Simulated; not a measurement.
# ZnO (P6_3mc): Na_i (void), q = +1, part 2 of 2

One charge state (+1) of a interstitial in ZnO (P6_3mc), run in a cell of 72 host atoms with 1 Na put in.

Plane-wave PAW DFT, r2SCAN; relaxation and single points of a defect supercell at fixed charge in a uniform background.

So far: Set-up; Relaxation, r2SCAN.

**3. Single point on the relaxed structure**

Level of this step: plane-wave PAW DFT, r2SCAN; single point of a charged defect supercell on the structure relaxed with r2SCAN; PAW set soft_1.

Defect states can disperse in a cell of this size, so the energy is taken again at a 2×2×2 shifted mesh, on the relaxed structure. This run also reports how far each state near the gap is spread.

The sampling is now a 2×2×2 shifted mesh.

File qp1.point/input.yaml:

```yaml
crystal:
  checkpoint: "../qp1.relax.run"
  host: checkpoint
total_charge: 1
basis:
  ecutwfc: 500
  xc_grid: 2
hamiltonian:
  xc: r2scan
  pseudopotentials: { kind: paw, paw: { folder: soft_1 } }
kpoints:
  mp_grid: { grid: [2, 2, 2], shift: [0.5, 0.5, 0.5] }
scf:
  occupations: { method: fermi_dirac, width: 0.01 }
  max_iter: 100
output:
  forces: true
  eigenvalues: true
  charged_corrections:
    epsilon: [5.3, 5.3, 5.34]
    static_epsilon: [10.07, 10.07, 10.93]
    defect_position: [0.666667, 0.666667, 0.095078]
  eigenstates: { localisation: true }
  populations: true
  band_densities: [{ bands: [v1, v1] }, { bands: [c1, c1] }]
  write_density: true
  write_potential: true
  volumetric_format: npy
checkpoint:
  read: "../qp1.relax.run"
  write: "../qp1.point.run"
  compress: false
  write_wavefunctions: false
  write_every: 100000
```

Run with:

```
$ dft run input.yaml --threads 8 --pin off --max-ram 15073MiB --backend cpu --events-out ev --progress --plain --runs-dir out
```

Numbers of over 12 decimals in the logs are rounded to 6 here.

The program printed:

```text
[...]
crystal.checkpoint: the structure is that of <dir>, a `relax` run, at its step 5: its result, under r2scan at a charge of 1 e; 73 atoms read, 0 with a starting moment; crystal.structure_sha256 for this input is
[...]
Crystal: 73 atoms, lattice volume = 850.248 Å³
Basis set: ecut = 500 eV, 21561 PW (Γ), exchange–correlation on 144×144×160 points (8 copies of the dense FFT grid, shifted against one another)
Bands: 401, of which v1, the nominal top of the filled ones, is band 328 counted from 1 (327 counted from 0)
Symmetry: 1 space group operations
[...]
k-points: 4 of 8 (time reversal used)
[...]
Stability of the state it starts from, as read at its close in the unpolarized treatment: not read negative (Ritz values of 1 − χ₀K, real part plus size of imaginary part, from 1.1 to 1.2, by its mixing steps under no symmetry)
[...]
SCF iter   7: F=-141713.886902 eV  HF=-141713.886902 eV  |F-HF|=4.64e-8  |Δ(HF+E_count)|=   6.05e-9  Δρ=3.24e-6  dr2=6.64e-8  dr2_τ=3.70e-9  ethr=1.52e-11  ⟨swp⟩=6.0  Hψ=10776  notcnv=0
SCF 1 converged in 7 iterations: F = -141713.886902 eV  dr2 = 6.64e-8
[...]
SCF converged after 7 iterations
Free energy (F): -141713.886902 eV
[...]
Internal energy: -141713.886902 eV  (E = F + TS)
E sigma→0 (E₀):  -141713.886902 eV
Fermi energy:    8.042371 eV
[...]
--- Forces (eV/Å), atoms counted from 1 ---
  atom   1  Zn    -0.01027160     0.00658240     0.00523237
  atom   2  Zn     0.00715106    -0.00287441     0.00997760
  [... 31 atoms left out ...]
  atom  34  Zn     0.00264616    -0.00242330     0.00186912
  [... 1 atom left out ...]
  atom  36  O      0.00836819    -0.00266336    -0.01327772
  [... 2 atoms left out ...]
  atom  39  O     -0.00677046    -0.00415549    -0.00623246
  [... 7 atoms left out ...]
  atom  47  O      0.00147690    -0.00083737    -0.00251605
  [... 10 atoms left out ...]
  atom  58  Zn     0.00883508    -0.00374738     0.00934855
  [... 1 atom left out ...]
  atom  60  O      0.00380882    -0.00183724    -0.01072615
  [... 5 atoms left out ...]
  atom  66  Zn     0.00515370    -0.00230561     0.00291151
  [... 1 atom left out ...]
  atom  68  O      0.00464657    -0.00742151    -0.01303152
  [... 2 atoms left out ...]
  atom  71  O      0.00013580     0.00738956    -0.00646037
  [... 1 atom left out ...]
  atom  73  Na    -0.00363685     0.00232321     0.00443495
  max |Σ_I F_I| component: 1.59e-3 eV/Å
[...]
F Makov-Payne    = n/a  (the rows are of the electrons' constant alone; dft place-levels tells what screens the charge)
[...]
--- Band table (eV) ---
[...]
[... further k-points left out ...]
--- Löwdin populations: 73 sites ---
  site symbol       q [e]
     0     Zn     10.5144
     1     Zn     10.5106
  [... 31 atoms left out ...]
    33     Zn     10.5341
  [... 1 atom left out ...]
    35      O      7.3102
  [... 2 atoms left out ...]
    38      O      7.3095
  [... 7 atoms left out ...]
    46      O      7.3094
  [... 10 atoms left out ...]
    57     Zn     10.5339
  [... 1 atom left out ...]
    59      O      7.3102
  [... 5 atoms left out ...]
    65     Zn     10.5341
  [... 1 atom left out ...]
    67      O      7.3102
  [... 2 atoms left out ...]
    70      O      7.3095
  [... 1 atom left out ...]
    72     Na      8.2843
  spilling = 0.009050 (of n_electrons = 656.000000)
--- Band densities, each state counted as filled ---
  window                                       electrons  max residual (eV)  cut levels
  bands: [v1, v1]                               2.000000             1.3e-9           0
  bands: [c1, c1]                               2.000000             2.5e-5           0
```

Elapsed: 1.9 min, on 8 threads of Arm Neoverse V2, shared host; peak memory 7.7 GiB; 15 min of CPU time.

Under r2SCAN at a 2×2×2 shifted mesh the largest force component on this structure is 0.02 eV/Å.

From eigenstates.tsv, first k-point; energies on the run's zero. The participation number counts the atoms that a state is spread over, of 73; bands count from 0.

| spin | band | energy (eV) | occupation | participation | largest share on | share |
| --- | --- | --- | --- | --- | --- | --- |
| both | 322 | 6.604 | 2.00 | 54.5 | O32 | 0.04 |
| both | 323 | 6.648 | 2.00 | 46.3 | O59 | 0.04 |
| both | 324 | 6.658 | 2.00 | 53.7 | O64 | 0.04 |
| both | 325 | 6.675 | 2.00 | 54.5 | O48 | 0.04 |
| both | 326 | 6.801 | 2.00 | 57.4 | O3 | 0.03 |
| both | 327 | 6.883 | 2.00 | 54.8 | O3 | 0.03 |
| both | 328 | 9.674 | 0.00 | 71.8 | O15 | 0.02 |
| both | 329 | 10.541 | 0.00 | 59.8 | Zn33 | 0.02 |
| both | 330 | 10.556 | 0.00 | 60.3 | Zn50 | 0.03 |
| both | 331 | 10.832 | 0.00 | 71.0 | O43 | 0.02 |
| both | 332 | 11.450 | 0.00 | 57.5 | O35 | 0.03 |

Under r2SCAN at the first k-point of a 2×2×2 shifted mesh, the highest filled state is spread over 55 of 73 atoms, and the lowest empty one, 2.79 eV above it, is spread over 72 of 73 atoms.

Löwdin populations of the atoms near the centre, and their excess over far atoms of the same element, which can also hold differences between inequivalent host sites (the log counts sites from 0):

| atom | distance from the centre (Å) | electrons | excess |
| --- | --- | --- | --- |
| Na73 | 0.07 | 8.284 | - |
| O36 | 2.10 | 7.310 | 0.000 |
| O68 | 2.11 | 7.310 | 0.000 |
| O60 | 2.11 | 7.310 | -0.001 |
| Zn34 | 2.37 | 10.534 | 0.021 |
| Zn58 | 2.37 | 10.534 | 0.021 |
| Zn66 | 2.37 | 10.534 | 0.021 |
| O39 | 2.39 | 7.310 | -0.001 |

Smooth density of the highest filled band in the ac plane at fractional y = 0.667, through the centre, with atoms of Na within 0.45 Å of it.

Ten steps, logarithmic in the rise over the least value, from '_' (0.00 × 1e-3 Å⁻³) to '@' (5.32 × 1e-3 Å⁻³), each cell a mean:
```
__::==**##**++==..__..--==****++--..__..==****++==::__
__::==**####**==..__..--++****++--..__..==****++==::__
__..--++**++==::..____..--====--::______::====--::..__
______..::::..____________....____________....________
__..::--------::______::--::::--..______::--::::--..__
__::==++++++++--..__::==++++++==--..__::==++++++==--..
..--**##%%%%##==....--++##%%##**==....--++##%%##**==..
..==**@@@@@@%%++....--**%%%%%%##==....--**##%%%%##==..
..--++##%%%%**==..__::==**##**++--____::==**##**++--__
__..::--====::..______..::--::..________..::--::..____
____::::::--::..______..::..::::..______..::..::::..__
__::==++++++++--..__..--====++==--..__..--====++==::..
__--++##%%%%##++::__::++######**==::..::++######**==::
__--**%%@@@@##++::__::++##%%%%##++::__::++##%%%%**==::
__::++**####**==::__..==******++--..__..==******++--..
____..------::..______..::----::..______..::----::..__
____..::......__________........__________....________
__..--======--::______..::::::::..______..::::::..____
__::++**##**++--..__..--++++++==::____::--++++++==::__
..--++##%%##**--..__::==**##**++::____::==**##**++::__
__::==++****==::____..--++++++==::__....--==++++==::__
____..::--::..________..::::::..__::--::..::::::..____
____..::::::::..__________......__..::..__......______
__..--========::..____..::--==--::____..::------::..__
```
Columns run along a (9.7 Å), rows up along c (10.4 Å). Atoms in or near the plane, at fractional coordinates: Na at (0.67, 0.09).

Smooth density of the lowest empty band in the ac plane at fractional y = 0.667, through the centre, with atoms of Na within 0.45 Å of it.

Ten steps, logarithmic in the rise over the least value, from '0' (0.32 × 1e-3 Å⁻³) to '9' (3.70 × 1e-3 Å⁻³), each cell a mean:
```
987645789998666677776666789
887555678887655677776555788
887656788888766778877666788
998878889999888888888888899
999888999999988999999888999
998877889998877889998877889
887655678887655678887655678
876555567876555577876555577
877655678887666678887666678
888777888888888889998888888
998888899999888999999988999
998777889998777899998877899
887645788887555688887555788
876555678876544578876555678
887656778887656788887656778
988888889998888899999888889
999988999999999999999999999
999877899999878999999877899
887655688887656788888765678
877555578876555566676555578
887666778887655523424556678
998888899998877608964677889
999989999999888747856788999
999877899999877775467777899
```
Columns run along a (9.7 Å), rows up along c (10.4 Å). Atoms in or near the plane, at fractional coordinates: Na at (0.67, 0.09).

Electrostatic potential energy in the ac plane at fractional y = 0.667, through the centre, with atoms of Na within 0.45 Å of it. With pseudopotentials it is smooth inside the atoms' cores, unlike the true potential.

Values in eV, 13 rows by 16 columns, each cell a mean:
```
11 10  5  7 11 11 10  7  8 10 10 10  9  7  8 10
12 11 10 11 12 12 11 10 10 12 12 12 11 10 11 11
11 10  6  7 10 11 10  7  6  9 11 11  8  5  8 11
11 10  4  5 10 11 10  6  4  9 11 11  8  3  8 11
12 12 10 11 12 12 12 11 10 11 12 12 11 10 11 12
11 10  8  9 11 11 11  8  8 10 11 11  9  7  9 11
11  9  2  5 10 11 10  4  3  9 11 11  7  2  8 11
12 11  9 10 12 12 12 10  9 11 12 12 11  9 11 12
11 11  9 10 11 11 11  9  9 11 12 11 10  9 10 11
11  9  3  5 10 11 10  5  4  9 10 10  8  3  7 10
12 11  8  9 11 12 11  9  8  8  6  6  9  8 10 12
12 11 10 10 11 12 12 11 10  3 -1  0  6 10 11 12
11  9  3  5 10 11 10  7  7  5  1  2  7  7  8 10
```
Columns run along a (9.7 Å; values clipped at the 3rd and 97th percentile), rows up along c (10.4 Å). Atoms in or near the plane, at fractional coordinates: Na at (0.67, 0.09).

From the caveats of place-levels on the r2SCAN run of this state at a 2×2×2 shifted mesh, each cut to its opening words:

- charge +1: it parts from the run at its places by a charge that spreads by about 4.1 Å along one vector (1.5 Å or more is wide), by its potential at epsilon [5.3, 5.3, [...]
- charge +1: its displacements don't fall off away from the defect: farther atoms stand 0.032 Å off the host's places

**4. What came out**

```yaml
charge: +1
total_moment: none, the run has no spin polarisation
energy_gained_in_the_first_finished_relaxation_of_this_state_as_set_up: 2.60 eV, from the start as set up
largest_displacement_from_the_places_given_at_the_start: 0.26 Å
neighbours_of_na73: O 2.14, O 2.14, O 2.14, Zn 2.34, Zn 2.34, Zn 2.34, O 2.35, O 2.35, O 2.35 Å
highest_filled_state_at_the_first_k_point: spread over 55 of 73 atoms
lowest_empty_state_at_the_first_k_point: 2.79 eV above it, spread over 72 of 73 atoms
```

What this shows: At charge +1 the cell relaxes by 2.60 eV from its start (a figure that depends in part on that start) in its first finished relaxation; after the last one (r2SCAN) atoms stand up to 0.26 Å from the places given at the start; at the first k-point the highest filled state is spread over 55 of 73 atoms and the lowest empty one lies 2.79 eV above it. place-levels (r2SCAN) holds charge +1 at 0 μB, and puts (+1/0) at 1.26 eV (with band filling) above the valence top, with a gap of 1.23 eV. The energy fell by 2.601 eV from the randomly displaced start; against the sites as typed, Zn66 ends farthest off, by 0.26 Å, once the mean shift is taken out. Against a neutral run at the same places, place-levels reads the difference in charge as wide (4.06 Å where it is widest against the cell, wide from 1.46 Å); the carrier so read can be that of either run. What this leaves open: r2SCAN makes the gap too small and tends to spread out bound carriers.

[Logs are printed without paths, hosts, clocks, repeated set-up lines and the standing remarks that a program may print on its own settings, such as how far it seeks lower states.]

[Hosts, paths, dates, database ids (printed as entryN), source tags and the programs' standing remarks are cut or masked in the printed files.]

[A defect's name tells the site on which it was built; relaxed atoms can leave that site.]

[For some hosts the program warned that the k-mesh of the response run may be too coarse for force constants and the static dielectric constant; such warnings are not shown here.]
